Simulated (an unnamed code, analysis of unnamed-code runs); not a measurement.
## SrCl2 (Fm-3m): the host for defect calculations

Aim: the runs on the perfect crystal SrCl2 (Fm-3m) that a defect calculation needs first.

Main program and level: unnamed code; plane-wave PAW DFT, LDA; single point of the host's primitive cell on a dense mesh, in the first sound run; inputs show where later runs differ.

Most raw output is cut from this account.

## Step 1: Set-up

Symmetry: Fm-3m, No. 225, cubic system. Conventional cell: a = 6.802 Å, b = 6.802 Å, c = 6.802 Å, α = 90.00°, β = 90.00°, γ = 90.00°. Nearest to Sr lie 8 Cl at 2.95 Å. Cl has 4 Sr at 2.95 Å nearest. Farther neighbours and most contacts between anions are not listed.

## Step 2: Primitive cell on a dense mesh

A dense mesh gives the host's converged energy, against which the supercell's sampling is tested.

dense/input.yaml

```yaml
crystal:
  lattice:
    - [0.0, 3.4009588788, 3.4009588788]
    - [3.4009588788, 0.0, 3.4009588788]
    - [3.4009588788, 3.4009588788, 0.0]
  atoms:
    - { symbol: Sr, position: [0.0, 0.0, 0.0] }
    - { symbol: Cl, position: [0.75, 0.75, 0.75] }
    - { symbol: Cl, position: [0.25, 0.25, 0.25] }
basis:
  ecutwfc: 340
  xc_grid: 2
hamiltonian:
  xc: lda
kpoints:
  mp_grid: { grid: [7, 7, 7] }
scf:
  occupations: { method: fermi_dirac, width: 0.01 }
  max_iter: 80
```

On the command line:

```sh
$ dft run input.yaml --threads 4 --pin off --max-ram 7536MiB --backend cpu --events-out ev --progress --plain --runs-dir out
```

Wall time 0.29 s (4 threads of Intel Xeon Platinum 8488C (Sapphire Rapids), shared host); peak memory 0.34 GiB.

## Step 3: Self-consistent run

This step: plane-wave PAW DFT, LDA; single point of the defect-free supercell, a test of its k-points (unnamed code).

System of this step: SrCl2 (Fm-3m). The cell holds 48 atoms: 16 Sr and 32 Cl. Cell: a = 11.781 Å, b = 11.781 Å, c = 11.781 Å, α = 109.5°, β = 109.5°, γ = 109.5°.

pristine.sampling/input.yaml

```yaml
crystal:
  lattice:
    - [-6.8019177575, 6.8019177575, 6.8019177575]
    - [6.8019177575, -6.8019177575, 6.8019177575]
    - [6.8019177575, 6.8019177575, -6.8019177575]
  atoms:
    - { symbol: Sr, position: [0.0, 0.0, 0.0] }
    - { symbol: Sr, position: [0.0, 0.25, 0.75] }
    - { symbol: Sr, position: [0.0, 0.5, 0.5] }
    - { symbol: Sr, position: [0.0, 0.75, 0.25] }
    - { symbol: Sr, position: [0.25, 0.0, 0.75] }
    - { symbol: Sr, position: [0.25, 0.25, 0.5] }
    - { symbol: Sr, position: [0.25, 0.5, 0.25] }
    - { symbol: Sr, position: [0.25, 0.75, 0.0] }
[... 36 atom lines left out ...]
    - { symbol: Cl, position: [0.75, 0.0, 0.0] }
    - { symbol: Cl, position: [0.75, 0.25, 0.75] }
    - { symbol: Cl, position: [0.75, 0.5, 0.5] }
    - { symbol: Cl, position: [0.75, 0.75, 0.25] }
basis:
  ecutwfc: 340
  xc_grid: 2
hamiltonian:
  xc: lda
kpoints:
  mp_grid: { grid: [1, 1, 1] }
scf:
  occupations: { method: fermi_dirac, width: 0.01 }
  max_iter: 80
```

It took 2 s on 4 threads; peak memory 0.91 GiB.

This step gave:

* energy over dense mesh: 0.006671 eV/atom

## Step 4: Defect free supercell relaxed from its symmetric sites

This cell, the one that will hold the defects, is built from the relaxed host. Symmetry fixes every atom, so this run gives the energy of the symmetric cell at the supercell's k-points, the reference for the test of stability.

This step: plane-wave PAW DFT, LDA; relaxation of the defect-free supercell from its symmetric sites (unnamed code).

pristine.symmetric/input.yaml, as its differences from pristine.sampling/input.yaml of step 3:

```diff
@@ -64 +64,12 @@
   max_iter: 80
+output:
+  forces: true
+relax:
+  f_tol: 0.01
+  max_steps: 60
+  escape_saddle: false
+checkpoint:
+  write: "../pristine.symmetric.run"
+  compress: false
+  write_wavefunctions: false
+  write_every: 100000
```

Run time: 2.4 s. Hardware: 4 threads; peak memory 0.94 GiB.

The forces vanish from the start, and no atom moves.

## Step 5: Defect free supercell relaxed from displaced atoms

This step: plane-wave PAW DFT, LDA; relaxation of the defect-free supercell from random displacements, a test of the host's stability (unnamed code).

pristine.rattled/input.yaml, as its differences from pristine.symmetric/input.yaml of step 4:

```diff
@@ -68,6 +68,6 @@
   f_tol: 0.01
-  max_steps: 60
-  escape_saddle: false
+  max_steps: 120
+  random_displacement: { amplitude: 0.08, seed: 57 }
 checkpoint:
-  write: "../pristine.symmetric.run"
+  write: "../pristine.rattled.run"
   compress: false
```

Run time: 7.1 s. Hardware: 4 threads; peak memory 0.93 GiB.

The steps of the relaxation:

```
step  energy less that of the first step (eV)  largest force component (eV/Å)
   1                                   0.0000                          0.5268
   2                                  -0.4888                          0.1977
   3                                  -0.5535                          0.0036
   4                                  -0.5535                          0.0036
```

The relaxation ends 12 meV an atom lower than the displaced start, with a largest force component of 0.0036 eV/Å.

## Step 6: Summary of results

- supercell relaxed in its symmetry less the displaced and relaxed one: 0.000 eV
- energy an atom at the zone centre alone less that on the dense mesh: 0.007 eV

**Reading.** Step 5: The energy fell by 0.554 eV from the randomly displaced start; the atoms end within 0.005 Å of the sites as typed, once the mean shift is taken out. The displaced cell ends within 0.01 eV of the symmetric one relaxed in its symmetry, so no lower structure shows in this supercell. All at zero temperature.

[Logs are printed without paths, hosts, clocks, repeated set-up lines and the standing remarks that a program may print on its own settings, such as how far it seeks lower states.]

[Hosts, paths, dates, database ids (printed as entryN), source tags and the programs' standing remarks are cut or masked in the printed files.]

[Runs of the host that timed out are not shown.]

[For some hosts the program warned that the k-mesh of the response run may be too coarse for force constants and the static dielectric constant; such warnings are not always shown.]
